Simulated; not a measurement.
# The vacancy V_Li (site 2) in Li3VO4 (Pmn2_1) at charge +1

How does the lattice of Li3VO4 (Pmn2_1) respond to V_Li (site 2) at charge +1, and which states lie at the filling edge? The model is a cell of 64 host atoms with 1 Li taken out.

Calculated with an electronic-structure code; plane-wave PAW DFT, PBEsol; relaxation and single points of a defect supercell at fixed charge in a uniform background.

### 1. Set-up

The cell holds 63 atoms: 23 Li, 8 V and 32 O. Cell: a = 9.648 Å, b = 9.648 Å, c = 9.648 Å, α = 98.7°, β = 111.7°, γ = 118.7°. It derives from Li3VO4 (space group Pmn2_1). Nearest the centre at fractional (0.089, 0.255, 0.333): O62 at 1.97 Å, O32 at 1.98 Å, O40 at 1.98 Å, O54 at 1.99 Å, O53 at 2.95 Å, V29 at 3.02 Å, Li5 at 3.04 Å, Li10 at 3.04 Å. The cell carries charge +1.

Known beforehand: the electronic dielectric constant, (3.25, 3.13, 3.33), and the static one, (6.65, 6.29, 7.70), from a response run on this crystal (DFPT, PBEsol) at that run's own cell.

The cell's shortest repeat is 9.6 Å.

### 2. Relaxation, PBEsol

Each atom starts 0.05 Å or so off its site in a random direction: a symmetric start keeps its symmetry, and would miss off-centre moves and Jahn–Teller distortions. Forces are taken at one point at (¼, ¼, ¼). The cell holds 1 electron fewer than the neutral one, with a uniform background that keeps it neutral on the whole.

qp1.relax/input.yaml reads:

```yaml
crystal:
  lattice:
    - [-6.28601216, 5.41796067, 4.92165736]
    - [6.28601216, -5.41796067, 4.92165736]
    - [6.28601216, 5.41796067, -4.92165736]
  atoms:
    - { symbol: Li, position: [0.33914451, 0.12883353, 0.45779915] }
    - { symbol: Li, position: [0.33914451, 0.62883353, 0.95779915] }
    - { symbol: Li, position: [0.83914451, 0.12883353, 0.95779915] }
    - { symbol: Li, position: [0.83914451, 0.62883353, 0.45779915] }
    - { symbol: Li, position: [0.42103438, 0.38134536, 0.29220085] }
    - { symbol: Li, position: [0.42103438, 0.88134536, 0.79220085] }
    - { symbol: Li, position: [0.92103438, 0.38134536, 0.79220085] }
    - { symbol: Li, position: [0.92103438, 0.88134536, 0.29220085] }
    - { symbol: Li, position: [0.42103438, 0.12883353, 0.03968902] }
    - { symbol: Li, position: [0.42103438, 0.62883353, 0.53968902] }
    - { symbol: Li, position: [0.92103438, 0.12883353, 0.53968902] }
    - { symbol: Li, position: [0.92103438, 0.62883353, 0.03968902] }
    - { symbol: Li, position: [0.33914451, 0.38134536, 0.71031098] }
    - { symbol: Li, position: [0.33914451, 0.88134536, 0.21031098] }
    - { symbol: Li, position: [0.83914451, 0.38134536, 0.21031098] }
    - { symbol: Li, position: [0.83914451, 0.88134536, 0.71031098] }
    - { symbol: Li, position: [0.08861835, 0.75533765, 0.83328069] }
    - { symbol: Li, position: [0.58861835, 0.25533765, 0.83328069] }
    - { symbol: Li, position: [0.58861835, 0.75533765, 0.33328069] }
    - { symbol: Li, position: [0.17205696, 0.25533765, 0.91671931] }
    - { symbol: Li, position: [0.17205696, 0.75533765, 0.41671931] }
    - { symbol: Li, position: [0.67205696, 0.25533765, 0.41671931] }
    - { symbol: Li, position: [0.67205696, 0.75533765, 0.91671931] }
    - { symbol: V, position: [0.08546854, 0.00052658, 0.08494196] }
    - { symbol: V, position: [0.08546854, 0.50052658, 0.58494196] }
    - { symbol: V, position: [0.58546854, 0.00052658, 0.58494196] }
    - { symbol: V, position: [0.58546854, 0.50052658, 0.08494196] }
    - { symbol: V, position: [0.16558462, 0.00052658, 0.66505804] }
    - { symbol: V, position: [0.16558462, 0.50052658, 0.16505804] }
    - { symbol: V, position: [0.66558462, 0.00052658, 0.16505804] }
    - { symbol: V, position: [0.66558462, 0.50052658, 0.66505804] }
    - { symbol: O, position: [0.21519257, 0.1676592, 0.27234663] }
    - { symbol: O, position: [0.21519257, 0.6676592, 0.77234663] }
    - { symbol: O, position: [0.71519257, 0.1676592, 0.77234663] }
    - { symbol: O, position: [0.71519257, 0.6676592, 0.27234663] }
    - { symbol: O, position: [0.41314872, 0.32682811, 0.08632061] }
    - { symbol: O, position: [0.41314872, 0.82682811, 0.58632061] }
    - { symbol: O, position: [0.91314872, 0.32682811, 0.58632061] }
    - { symbol: O, position: [0.91314872, 0.82682811, 0.08632061] }
    - { symbol: O, position: [0.21519257, 0.44284594, 0.54753337] }
    - { symbol: O, position: [0.21519257, 0.94284594, 0.04753337] }
    - { symbol: O, position: [0.71519257, 0.44284594, 0.04753337] }
    - { symbol: O, position: [0.71519257, 0.94284594, 0.54753337] }
    - { symbol: O, position: [0.14531257, 0.44284594, 0.97765337] }
    - { symbol: O, position: [0.14531257, 0.94284594, 0.47765337] }
    - { symbol: O, position: [0.64531257, 0.44284594, 0.47765337] }
    - { symbol: O, position: [0.64531257, 0.94284594, 0.97765337] }
    - { symbol: O, position: [0.14531257, 0.1676592, 0.70246663] }
    - { symbol: O, position: [0.14531257, 0.6676592, 0.20246663] }
    - { symbol: O, position: [0.64531257, 0.1676592, 0.20246663] }
    - { symbol: O, position: [0.64531257, 0.6676592, 0.70246663] }
    - { symbol: O, position: [0.37002561, 0.05452162, 0.81550399] }
    - { symbol: O, position: [0.37002561, 0.55452162, 0.31550399] }
    - { symbol: O, position: [0.87002561, 0.05452162, 0.31550399] }
    - { symbol: O, position: [0.87002561, 0.55452162, 0.81550399] }
    - { symbol: O, position: [0.48901763, 0.05452162, 0.43449601] }
    - { symbol: O, position: [0.48901763, 0.55452162, 0.93449601] }
    - { symbol: O, position: [0.98901763, 0.05452162, 0.93449601] }
    - { symbol: O, position: [0.98901763, 0.55452162, 0.43449601] }
    - { symbol: O, position: [0.49050749, 0.32682811, 0.66367939] }
    - { symbol: O, position: [0.49050749, 0.82682811, 0.16367939] }
    - { symbol: O, position: [0.99050749, 0.32682811, 0.16367939] }
    - { symbol: O, position: [0.99050749, 0.82682811, 0.66367939] }
  host:
    repeats: [1, 1, 1]
    atoms:
      - { symbol: Li, position: [0.33914451, 0.12883353, 0.45779915] }
      - { symbol: Li, position: [0.33914451, 0.62883353, 0.95779915] }
      # ... 62 more atoms of the perfect host
total_charge: 1
basis:
  ecutwfc: 420
  xc_grid: 2
hamiltonian:
  xc: pbesol
kpoints:
  mp_grid: { grid: [1, 1, 1], shift: [0.25, 0.25, 0.25] }
scf:
  occupations: { method: fixed }
  max_iter: 100
output:
  forces: true
  charged_corrections:
    epsilon: [3.25, 3.13, 3.33]
    static_epsilon: [6.65, 6.29, 7.7]
    defect_position: [0.088618, 0.255338, 0.333281]
relax:
  f_tol: 0.02
  max_steps: 80
  random_displacement: { amplitude: 0.05, seed: 4861 }
checkpoint:
  write: "../qp1.relax.run"
  compress: false
  write_wavefunctions: true
  write_every: 100000
```

Started as:

```bash
$ dft run input.yaml --threads 4 --pin off --max-ram 7536MiB --backend cpu --events-out ev --progress --plain --runs-dir out
```

Numbers of over 12 decimals in the logs are rounded to 6 here.

The program printed:

```text
[... repeated set-up lines and file paths are left out, and long positions are rounded to six places ...]
Engine: dft, aarch64-unknown-linux-gnu
Pseudopotentials: kind: paw
Pseudopotential: Li, paw, valence charge 3, recommended cutoff 420 eV (normal), Li.paw
Pseudopotential: V, paw, valence charge 13, recommended cutoff 420 eV (normal), V.paw
Pseudopotential: O, paw, valence charge 6, recommended cutoff 420 eV (normal), O.paw
Functional definition: PBEsol
  exchange = pbesol_x
  correlation = pbesol_c
Crystal: 63 atoms, lattice volume = 670.475 Å³
Basis set: ecut = 420 eV, 13091 PW (Γ), exchange–correlation on 144×144×144 points (8 copies of the dense FFT grid, shifted against one another)
Bands: 245, of which v1, the nominal top of the filled ones, is band 182 counted from 1 (181 counted from 0)
Symmetry: 1 space group operations
k-points: 1
Non-local potential: Li, projectors of the file, l = 0: 3, l = 1: 2, l = 2: 1
Non-local potential: V, projectors of the file, l = 0: 3, l = 1: 2, l = 2: 3, l = 3: 1
Non-local potential: O, projectors of the file, l = 0: 2, l = 1: 2, l = 2: 1
PAW form: soft (Blöchl's): semilocal exchange-correlation on the pseudo side does not see the compensation charge
PAW frozen core: V, regenerated for the run's functional, and the local potential with it (the file was generated under x = pbe(κ = 0.804, μ = 0.219515), c = pbe(β = 0.066725))
PAW frozen core: O, regenerated for the run's functional, and the local potential with it (the file was generated under x = pbe(κ = 0.804, μ = 0.219515), c = pbe(β = 0.066725))
PAW one-centre angular grid: Li, 110 points (default); XC on 64 Gauss nodes
PAW one-centre angular grid: V, 590 points (default); XC on 64 Gauss nodes
PAW one-centre angular grid: O, 110 points (default); XC on 64 Gauss nodes
Initial density: superposition of atomic densities (neutral atoms scaled as one to the charged cell's electrons: chi_scale 0, normalization atom), corrected by the library's trained network
Initial wavefunctions: pseudopotential atomic-orbital guess
Functional: x = pbesol(κ = 0.804, μ = 0.123457), c = pbesol(β = 0.046)
SCF iter   1: F=—  HF=-45767.254805 eV  |F-HF|=—  |Δ(HF+E_count)|=         —  Δρ=3.79e-2  dr2=1.37e1  ethr=1.77e-3  ⟨swp⟩=4.0  Hψ=632  notcnv=0  defer=58
preconditioner: auto → Resta (q_TF=auto, 2.464 Å⁻¹)  ε∞=4.9  [insulator: Δε(μ)=0.118 eV  Ē_g=11.558 eV  n_scr=170 (ndim 8)  ℏωp=22.9 eV  f_vac=0.050  ε∞_Penn≈4.9]
SCF iter   2: F=—  HF=-45769.319102 eV  |F-HF|=—  |Δ(HF+E_count)|=    2.06e0  Δρ=4.76e-2  dr2=1.60e1  ethr=1.77e-3  ⟨swp⟩=3.0  Hψ=387  notcnv=0  defer=58
SCF iter   3: F=—  HF=-45767.089960 eV  |F-HF|=—  |Δ(HF+E_count)|=    2.23e0  Δρ=2.59e-2  dr2=5.62e0  ethr=1.77e-3  ⟨swp⟩=3.0  Hψ=390  notcnv=0  defer=55
SCF iter   4: F=—  HF=-45766.744383 eV  |F-HF|=—  |Δ(HF+E_count)|=   3.46e-1  Δρ=2.18e-2  dr2=4.26e0  ethr=1.54e-3  ⟨swp⟩=2.0  Hψ=257  notcnv=0  defer=58
SCF iter   5: F=—  HF=-45766.474758 eV  |F-HF|=—  |Δ(HF+E_count)|=   2.70e-1  Δρ=1.94e-2  dr2=3.57e0  ethr=1.17e-3  ⟨swp⟩=2.0  Hψ=188  notcnv=0  defer=60
SCF iter   6: F=—  HF=-45766.418886 eV  |F-HF|=—  |Δ(HF+E_count)|=   5.59e-2  Δρ=2.02e-2  dr2=4.08e0  ethr=9.81e-4  ⟨swp⟩=2.0  Hψ=188  notcnv=0  defer=61
SCF iter   7: F=—  HF=-45766.855365 eV  |F-HF|=—  |Δ(HF+E_count)|=   4.36e-1  Δρ=3.46e-2  dr2=1.14e1  ethr=9.81e-4  ⟨swp⟩=2.0  Hψ=262  notcnv=0  defer=54  recentre
SCF iter   8: F=—  HF=-45766.343434 eV  |F-HF|=—  |Δ(HF+E_count)|=   5.12e-1  Δρ=1.35e-2  dr2=1.71e0  ethr=9.81e-4  ⟨swp⟩=2.0  Hψ=192  notcnv=0  defer=54
SCF iter   9: F=—  HF=-45766.315930 eV  |F-HF|=—  |Δ(HF+E_count)|=   2.75e-2  Δρ=1.13e-2  dr2=1.22e0  ethr=4.69e-4  ⟨swp⟩=1.0  Hψ=253  notcnv=0  defer=55
SCF iter  10: F=—  HF=-45766.352577 eV  |F-HF|=—  |Δ(HF+E_count)|=   3.66e-2  Δρ=1.57e-2  dr2=2.53e0  ethr=3.36e-4  ⟨swp⟩=1.0  Hψ=191  notcnv=0  defer=55
[...]
SCF iter  91: F=—  HF=-45766.268829 eV  |F-HF|=—  |Δ(HF+E_count)|=   1.70e-4  Δρ=3.38e-3  dr2=1.12e-1  ethr=9.98e-6  ⟨swp⟩=1.0  Hψ=190  notcnv=0  defer=54
SCF iter  92: F=—  HF=-45766.268950 eV  |F-HF|=—  |Δ(HF+E_count)|=   1.22e-4  Δρ=9.32e-3  dr2=8.45e-1  ethr=9.98e-6  ⟨swp⟩=1.0  Hψ=190  notcnv=0  defer=54  recentre
SCF iter  93: F=—  HF=-45766.268827 eV  |F-HF|=—  |Δ(HF+E_count)|=   1.24e-4  Δρ=7.11e-3  dr2=4.79e-1  ethr=9.98e-6  ⟨swp⟩=1.0  Hψ=190  notcnv=0  defer=54
SCF iter  94: F=—  HF=-45766.268835 eV  |F-HF|=—  |Δ(HF+E_count)|=   7.65e-6  Δρ=2.73e-3  dr2=7.58e-2  ethr=9.98e-6  ⟨swp⟩=1.0  Hψ=190  notcnv=0  defer=54
SCF iter  95: F=—  HF=-45766.268901 eV  |F-HF|=—  |Δ(HF+E_count)|=   6.66e-5  Δρ=7.73e-3  dr2=5.96e-1  ethr=9.98e-6  ⟨swp⟩=1.0  Hψ=190  notcnv=0  defer=54  recentre
SCF iter  96: F=—  HF=-45766.268830 eV  |F-HF|=—  |Δ(HF+E_count)|=   7.14e-5  Δρ=3.42e-3  dr2=1.17e-1  ethr=9.98e-6  ⟨swp⟩=1.0  Hψ=190  notcnv=0  defer=54
SCF iter  97: F=—  HF=-45766.268856 eV  |F-HF|=—  |Δ(HF+E_count)|=   2.65e-5  Δρ=9.80e-3  dr2=9.26e-1  ethr=9.98e-6  ⟨swp⟩=1.0  Hψ=190  notcnv=0  defer=54  recentre
SCF iter  98: F=—  HF=-45766.268448 eV  |F-HF|=—  |Δ(HF+E_count)|=   4.08e-4  Δρ=3.72e-3  dr2=1.39e-1  ethr=9.98e-6  ⟨swp⟩=1.0  Hψ=439  notcnv=0
SCF iter  99: F=—  HF=-45766.268449 eV  |F-HF|=—  |Δ(HF+E_count)|=   3.07e-7  Δρ=3.65e-3  dr2=1.33e-1  ethr=9.98e-6  ⟨swp⟩=1.0  Hψ=439  notcnv=0
SCF iter 100: F=—  HF=-45766.268469 eV  |F-HF|=—  |Δ(HF+E_count)|=   2.04e-5  Δρ=9.69e-3  dr2=9.19e-1  ethr=9.98e-6  ⟨swp⟩=1.0  Hψ=439  notcnv=0  recentre
Error: did not converge after 100 iterations: dr2 = 9.19e-1 (threshold 1.00e-5), under the density mixer `msr1`, which `scf.mixing.algorithm: auto` chose by the deck's other keys (type `scf.mixing.algorithm: msr1` to keep it); [...]
```

It took 39 s on 4 threads of Arm Neoverse V1, shared host; peak memory 1.1 GiB.

Residual by cycle:

cycle, log10 residual and a bar from the least value:
```
        1        1.1 ##############################
       10        0.4 #####################
       19       -0.2 ##############
       28       -0.7 ########
       37       -0.5 ###########
       46       -0.7 ########
       55       -1.2 ##
       64       -0.8 #######
       73       -1.0 ####
       82       -1.4 
       91       -1.0 #####
      100        0.0 ################
```

The run stopped without converging, so none of its numbers is a property of the system.

After 100 cycles the residual stands at 0.92, against 0.044 at cycle 51 and a least value of 0.036. The cap of 100 cycles in the input ended the loop.

The program's message: “Error: did not converge after 100 iterations: dr2 = 9.19e-1 (threshold 1.00e-5), under the density mixer `msr1`, which `scf.mixing.algorithm: auto` chose by the deck's other keys (type `scf.mixing.alg …”

(Part 1 of 3 ends here.)

[Logs are printed without paths, hosts, clocks, repeated set-up lines and the standing remarks that a program may print on its own settings, such as how far it seeks lower states.]

[Hosts, paths, dates, database ids (printed as entryN), source tags and the programs' standing remarks are cut or masked in the printed files.]

[A defect's name tells the site on which it was built; relaxed atoms can leave that site.]

[For some hosts the program warned that the k-mesh of the response run may be too coarse for force constants and the static dielectric constant; such warnings are not shown here.]
